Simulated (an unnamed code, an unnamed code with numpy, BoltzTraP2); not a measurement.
**CsO: polar coupling, polarons and model mobilities**

Wanted: Fröhlich constants, polaron energies and a first estimate of mobilities in CsO.

Main program and level: unnamed code; DFT LDA, scalar-relativistic, plane waves, PAW.

Most raw output is cut from this account.

## 1. Starting point

Symmetry: Immm, No. 71, orthorhombic system. Conventional cell: a = 4.322 Å, b = 6.430 Å, c = 7.517 Å, α = 90.00°, β = 90.00°, γ = 90.00°. Cs has 6 O at 2.97 to 3.08 Å nearest. Nearest to O lie 1 O at 1.54 Å and 6 Cs at 2.97 to 3.08 Å. Farther neighbours and most contacts between anions are not listed.

## 2. Run at the given cell

The cell keeps its given size, so that the results do not carry the functional's error in volume. The ions relax in it.

input.yaml

```yaml
crystal:
  lattice:
    - [-2.161, 3.215, 3.7585]
    - [2.161, -3.215, 3.7585]
    - [2.161, 3.215, -3.7585]
  atoms:
    - { symbol: Cs, position: [0.75, 0.75, 0.0] }
    - { symbol: Cs, position: [0.25, 0.25, 0.0] }
    - { symbol: O, position: [0.62, 0.0, 0.62] }
    - { symbol: O, position: [0.38, 0.0, 0.38] }
kpoints:
  mp_grid: { grid: [8, 8, 8] }
hamiltonian:
  xc: lda
scf:
  occupations: { method: gaussian, width: 0.02 }
output:
  forces: true
  stress: true
  eigenvalues: true
  populations: true
relax:
  adjacent_minimum: "off"
  f_tol: 0.001
  max_steps: 60
```

Run with:

```bash
$ dft run input.yaml --threads 2 --pin off --max-ram 5120MiB --backend cpu --events-out ev --progress --plain --runs-dir out
```

Elapsed: 25 s, on 2 threads of Intel Xeon Platinum 8488C (Sapphire Rapids), shared host; peak memory 0.54 GiB; 50 s of CPU time.

Relaxation path:

```
step  energy less that of the first step (eV)  largest force component (eV/Å)
   1                                   0.0000                          1.3189
   2                                  -0.0155                          0.8503
   3                                  -0.0655                          0.5323
   4                                  -0.0721                          0.0263
   5                                  -0.0721                          0.0251
   6                                  -0.0721                          0.0170
   7                                  -0.0721                          0.0008
   8                                  -0.0721                          0.0007
```

The run keeps the 8 symmetry operations that it works with, so distortions that break them were not tested.

The atoms that moved most (Å):

```
atom     dx      dy      dz  length
 Cs1  0.000   0.000  -0.069   0.069
 Cs2  0.000   0.000   0.069   0.069
  O3  0.000  -0.038   0.000   0.038
  O4  0.000   0.038   0.000   0.038
```

Final coordinates:

```xyz
4
Lattice="-2.1610 3.2150 3.7585 2.1610 -3.2150 3.7585 2.1610 3.2150 -3.7585" Properties=species:S:1:pos:R:3 pbc="T T T"
Cs    0.0000    0.0000    5.5691
Cs    0.0000    0.0000    1.9479
O     0.0000    3.9485    0.0000
O     0.0000    2.4815    0.0000
```

Numbers from this step:

```yaml
free_energy: -12119.6917 eV
pressure: -2.373 GPa
energy_per_atom: -3029.9229 eV
volume_per_atom: 26.11 Å³
vbm_k: 0, 0, 0
cbm_k: 0.125, -0.125, 0.125
gap_on_the_ground_state_mesh: 1.507 eV
direct_gap_on_the_ground_state_mesh: 1.556 eV
```

The relaxation ends 18 meV an atom lower, with a largest force component of 7.1e-4 eV/Å.

## 3. Effective masses

Central differences along 13 directions give the curvature at each extremum. Two step lengths are used, which the caption names.

input.yaml

```yaml
crystal:
  lattice:
    - [-2.161, 3.215, 3.7585]
    - [2.161, -3.215, 3.7585]
    - [2.161, 3.215, -3.7585]
  atoms:
    - { symbol: Cs, position: [0.7408617847, 0.7408617847, 0.0] }
    - { symbol: Cs, position: [0.2591382153, 0.2591382153, 0.0] }
    - { symbol: O, position: [0.6140747822, 0.0, 0.6140747822] }
    - { symbol: O, position: [0.3859252178, 0.0, 0.3859252178] }
kpoints:
  mp_grid: { grid: [8, 8, 8] }
hamiltonian:
  xc: lda
scf:
  occupations: { method: gaussian, width: 0.01 }
  n_extra_bands: 10
output:
  eigenvalues: true
  eigenstates:
    kpoints:
      - [0.09439281, -0.09439281, 0.09439281]
      - [0.091641339, -0.091641339, 0.097144281]
      - [0.098486275, -0.098486275, 0.098486275]
      - [0.099178281, -0.089607339, 0.089607339]
      - [0.095341743, -0.095341743, 0.099232911]
      - [0.08955271, -0.08955271, 0.093443877]
      - [0.095831065, -0.089063388, 0.092954555]
      - [0.089063388, -0.095831065, 0.099722233]
      [... 257 more points cut here ...]
checkpoint:
  read: start.run
  write: ck
  compress: false
  write_wavefunctions: false
  write_every: 100000
```

Wall time 10 s (2 threads); peak memory 0.63 GiB.

This step gave:

```
gap                             : 1.492 eV
least direct gap at the extrema : 1.556 eV
```

Principal masses from central differences at 0.008 and 0.03 1/Å; none where several bands meet, where no mass tensor could be fitted or where the gap at the point is too small for a parabola. Band extrema:

```
      band           point      k1       k2       k3  valleys in the zone  degeneracy  E - E_VBM (eV)  direct gap there (eV)  m1 (m_e)  m2 (m_e)  m3 (m_e)  DOS mass of one valley (m_e)  conductivity mass (m_e)  non-parabolicity (1/eV)
conduction      Γ-Y_0 0.22  0.0944  -0.0944   0.0944                    2           1           1.492                  1.573      0.47     0.543     0.959                         0.625                    0.598                        -
conduction               X    -0.5     -0.5     -0.5                    1           1           1.817                  2.301     0.518     0.771      1.56                         0.855                    0.776                        -
conduction  Γ-SIGMA_0 0.80  0.2677  -0.2677  -0.2677                    2           1           2.317                  2.892      1.26      1.56      6.16                           2.3                     1.88                        -
   valence               Γ       0        0        0                    1           1               0                  1.556      1.16      1.52      2.64                          1.67                     1.58                        -
   valence               X    -0.5     -0.5     -0.5                    1           1         -0.4845                  2.301         -         -         -                             -                        -                        -
```

The refined gap is 1.492 eV, 15 meV under the value on the ground-state mesh, which misses an extremum. Spin–orbit coupling is left out, and with these heavy atoms it can move the edges and change the masses.

## 4. Deformation potentials

Levels of different cells share no zero. Differences between bands need none; single edges are taken against the potential at the nuclei.

This step: DFT LDA, scalar-relativistic, plane waves, PAW (unnamed code with numpy post-processing).

Numbers from this step:

```yaml
modulus_for_uniform_scaling_voigt: 16.8 GPa
conduction_volume_potential: -1.616 eV, from the electrostatic potential at the nuclei
valence_volume_potential: 0.386 eV, from the electrostatic potential at the nuclei
longitudinal_constants: 35.6, 27.1, 36.7 GPa, along x, y and z of the run's Cartesian frame, ions relaxed
effective_acoustic_potentials: 1.69, 0.84 eV, electrons and holes, as the scattering model takes them: the volume part, with a shear part where a uniaxial potential or b and d were obtained; below cubic symmetry the r.m.s. over the strain directions that were run, each counted once
bulk_modulus: 15.9 GPa
volume_deformation_potential_of_the_gap: -2.001 eV, dE_gap/dlnV
pressure_coefficient_of_the_gap: 112 meV/GPa
```

Central differences at +-0.005; hydro per unit volume strain; mean over a degenerate set; potential at the nuclei: smooth potential under a Gaussian of 0.2 Å, mean over atoms; neither reference gives absolute potentials. Deformation, by row:

```
strain        band       point  kx (Å⁻¹)  ky (Å⁻¹)  kz (Å⁻¹)  dE/d(strain), from the electrostatic potential at the nuclei (eV)  the same from the deepest semicore band (eV)  lowest branch less the mean (eV)  highest branch less the mean (eV)
 hydro  conduction  Γ-Y_0 0.22         0    -0.184         0                                                             -1.616                                             -                                 -                                  -
 hydro  conduction           X         0         0    -0.836                                                              0.455                                             -                                 -                                  -
 hydro     valence           Γ         0         0         0                                                              0.386                                             -                                 -                                  -
    xx  conduction  Γ-Y_0 0.22         0    -0.184         0                                                             -1.964                                             -                                 -                                  -
    xx  conduction           X         0         0    -0.836                                                             -0.384                                             -                                 -                                  -
    xx     valence           Γ         0         0         0                                                              1.354                                             -                                 -                                  -
    yy  conduction  Γ-Y_0 0.22         0    -0.184         0                                                             -2.022                                             -                                 -                                  -
    yy  conduction           X         0         0    -0.836                                                              2.427                                             -                                 -                                  -
    yy     valence           Γ         0         0         0                                                             -0.399                                             -                                 -                                  -
    zz  conduction  Γ-Y_0 0.22         0    -0.184         0                                                             -0.811                                             -                                 -                                  -
    zz  conduction           X         0         0    -0.836                                                             -0.661                                             -                                 -                                  -
    zz     valence           Γ         0         0         0                                                              0.315                                             -                                 -                                  -
```

One per cent more volume, by uniform scaling, moves the gap of 1.49 eV by -20 meV.

## 5. Linear response at Γ

Polar scattering is set by the two dielectric constants and the longitudinal optical modes, which linear response at the zone centre gives.

This step: DFT LDA, scalar-relativistic, plane waves, PAW (unnamed code).

input.yaml, the sections that differ from step 3:

```yaml
scf:
  occupations: { method: fixed }
output:
  eigenvalues: true
phonons:
  method: dfpt
  dielectric: true
  rigid_motions: translations
# crystal, kpoints, hamiltonian: as in step 3
# checkpoint: removed
```

Wall time 4 min (2 threads); peak memory 2.7 GiB.

This step gave:

```yaml
point_group: mmm
```

ε∞:

```
3.27 0.00 0.00
0.00 3.29 0.00
0.00 0.00 3.23
```

ε₀ (ions relaxed, fixed cell):

```
7.80 0.00 0.00
0.00 9.52 0.00
0.00 0.00 7.77
```

Born charge (rows field, columns displacement) (e), principal values of the symmetric part by kind of site:

```
atom  atoms with these values    low  middle   high   mean
 Cs1                        2   1.23    1.31   1.46   1.33
  O3                        2  -1.46   -1.31  -1.23  -1.33
```

In full for Cs1:

```
1.46 0.00 0.00
0.00 1.23 0.00
0.00 0.00 1.31
```

Transverse modes. Lines of the infrared spectrum (strongest = 100):

```
position (cm⁻¹)  label  IR intensity ((D/A)^2/amu), degenerate modes summed, relative
             64    B2g                                                            0.0
             72    B3g                                                            0.0
             90     Ag                                                            0.0
            127    B2u                                                             71
            148    B3g                                                            0.0
            158    B1u                                                             81
            176    B3u                                                            100
            248    B1g                                                            0.0
            849     Ag                                                            0.0
```

No LO-TO term; unit eigenvectors of the mass-weighted matrix. Modes at Γ, with each element's share of the kinetic energy:

```
mode  frequency (cm⁻¹)  symmetry  Cs %  O %
   1               0.0         -    89   11
   2               0.0         -    89   11
   3               0.0         -    89   11
   4              64.2       B2g   100    0
   5              71.7       B3g   100    0
   6              89.8        Ag   100    0
   7             126.7       B2u    11   89
   8             148.3       B3g     0  100
   9             157.9       B1u    11   89
  10             175.6       B3u    11   89
  11             248.3       B1g     0  100
  12             848.6        Ag     0  100
```

Displacements in mode 4 (64.2 cm⁻¹), the largest set to 1:
```
Cs1 -1.00  0.00  0.00
Cs2  1.00  0.00  0.00
O3   0.00  0.00  0.00
O4   0.00  0.00  0.00
```

Displacements in mode 11 (248.3 cm⁻¹), the largest set to 1:
```
Cs1  0.00  0.00  0.00
Cs2  0.00  0.00  0.00
O3   1.00  0.00  0.00
O4  -1.00  0.00  0.00
```

The ions raise the dielectric constant from 3.26 to 8.36, as means over the axes. At Γ itself the modes leave out the LO-TO term; with it the longitudinal polar modes lie above their transverse partners.

## 6. Models fed with these numbers

The masses and dielectric data now enter closed formulas: Feynman's polaron for polar coupling.

This step: DFT LDA, scalar-relativistic, plane waves, PAW (unnamed code with numpy post-processing).

Isotropic Froehlich model, one effective LO mode; binding, v, w, mass and radius near 0 K, while the mobility takes v and w at 300 K. Polarons, by row:

```
 carrier  Froehlich alpha  alpha hw (meV)  Feynman binding energy (meV)     v     w  model mass v²/w² (band masses)  radius (Å)  Hellwarth mobility at 300 K (cm²/Vs)
electron             3.13            94.7                          99.7  3.41  2.48                            1.89        19.4                                  10.4
    hole             5.12             155                           170  4.09  2.05                            3.98         8.6                                  1.41
```

Polar modes alone. The electron mobility, Hellwarth polaron by temperature:

```
temperature (K)  electron mobility, Hellwarth polaron (cm²/Vs)
            100                                           56.4
            150                                             23
            200                                           15.2
            300                                           10.4
            400                                           8.63
            500                                            7.7
            700                                           6.65
```

Polar modes alone. Hole mobility, Hellwarth polaron against temperature:

```
temperature (K)  hole mobility, Hellwarth polaron (cm²/Vs)
            100                                       7.54
            150                                       2.96
            200                                       1.95
            300                                       1.41
            400                                       1.25
            500                                       1.18
            700                                       1.09
```

Formulas: α = (e²/4πε₀ħ)(1/ε∞ − 1/ε₀)√(m/2ħω) with the density-of-states mass of one valley; Feynman's variational v and w at temperature (Ōsaka), with Hellwarth's mobility on the conductivity mass; acoustic rate ∝ D² kT g(E)/C; Brooks–Herring impurities; elastic rates added at each energy, and the polar term solved with its in-scattering on Rode's ladder of energies E ± ħω; hydrogenic level 13.6 eV · m/ε₀² on the conductivity mass.

The models took:

| Property | Result |
| --- | --- |
| masses from | DFT LDA, scalar-relativistic, plane waves, PAW  |
| coupling from | DFT LDA, scalar-relativistic, plane waves, PAW  |
| ε∞ | 3.264  |
| ε static | 8.364  |
| LO energy | 30.24 meV, effective (Hellwarth-Biaggio B) |
| longitudinal modulus | 33.1 GPa |
| potential reference | electrostatic potential at the nuclei  |
| electron DOS mass | 0.625 m_e, one valley and band |
| electron conductivity mass | 0.598 m_e |
| electron valleys or bands | 2  |
| hole DOS mass | 1.67 m_e, one valley and band |
| hole conductivity mass | 1.58 m_e |
| hole valleys or bands | 1  |

## 7. Summary of results

* electron polaron: α = 3.13, binding 99.7 meV, Hellwarth mobility (polar modes) 10.4 cm²/Vs at 300 K
* hole polaron: α = 5.12, binding 170 meV, Hellwarth mobility (polar modes) 1.41 cm²/Vs at 300 K

Both carriers couple with intermediate strength, and form large polarons of raised mass. No relaxation-time mobility is given for the electron: its polar coupling is too strong for a scattering picture. No relaxation-time mobility is given for the hole: its polar coupling is too strong for a scattering picture. The continuum model cannot tell whether a carrier traps itself on a few atoms, as holes do in many halides and oxides. The pressure coefficient in the table follows from the strain along each axis, since pressure strains this cell unevenly. These are closed-form models on parabolic, isotropic bands, good for trends. They leave out intervalley, optical deformation and piezoelectric scattering, so where polar coupling is weak the mobilities can be several times too high, for holes up to ten times. Semilocal functionals usually give gaps that are too small, and light masses that are too light along with them. Spin–orbit coupling is left out, which can shift and split bands of the heavier elements. The cell is held at the given size, where this functional leaves a pressure of -2.4 GPa; gaps, masses and elastic constants belong to that cell. Heavy hole masses rest on level differences of a few meV, which the changing plane-wave count disturbs at this cutoff; they can be off by a quarter. Below cubic symmetry pressure strains the axes unequally, so the pressure coefficient is built from the potentials along the axes and differs from −a/B.

[Launcher and loader lines and one remark on files are left out of these logs.]

[Logs are printed without paths, hosts, clocks, repeated set-up lines and the standing remarks that a program may print on its own settings, such as how far it seeks lower states.]

[Hosts, paths, dates, database ids (printed as entryN), source tags and the programs' standing remarks are cut or masked in the printed files.]
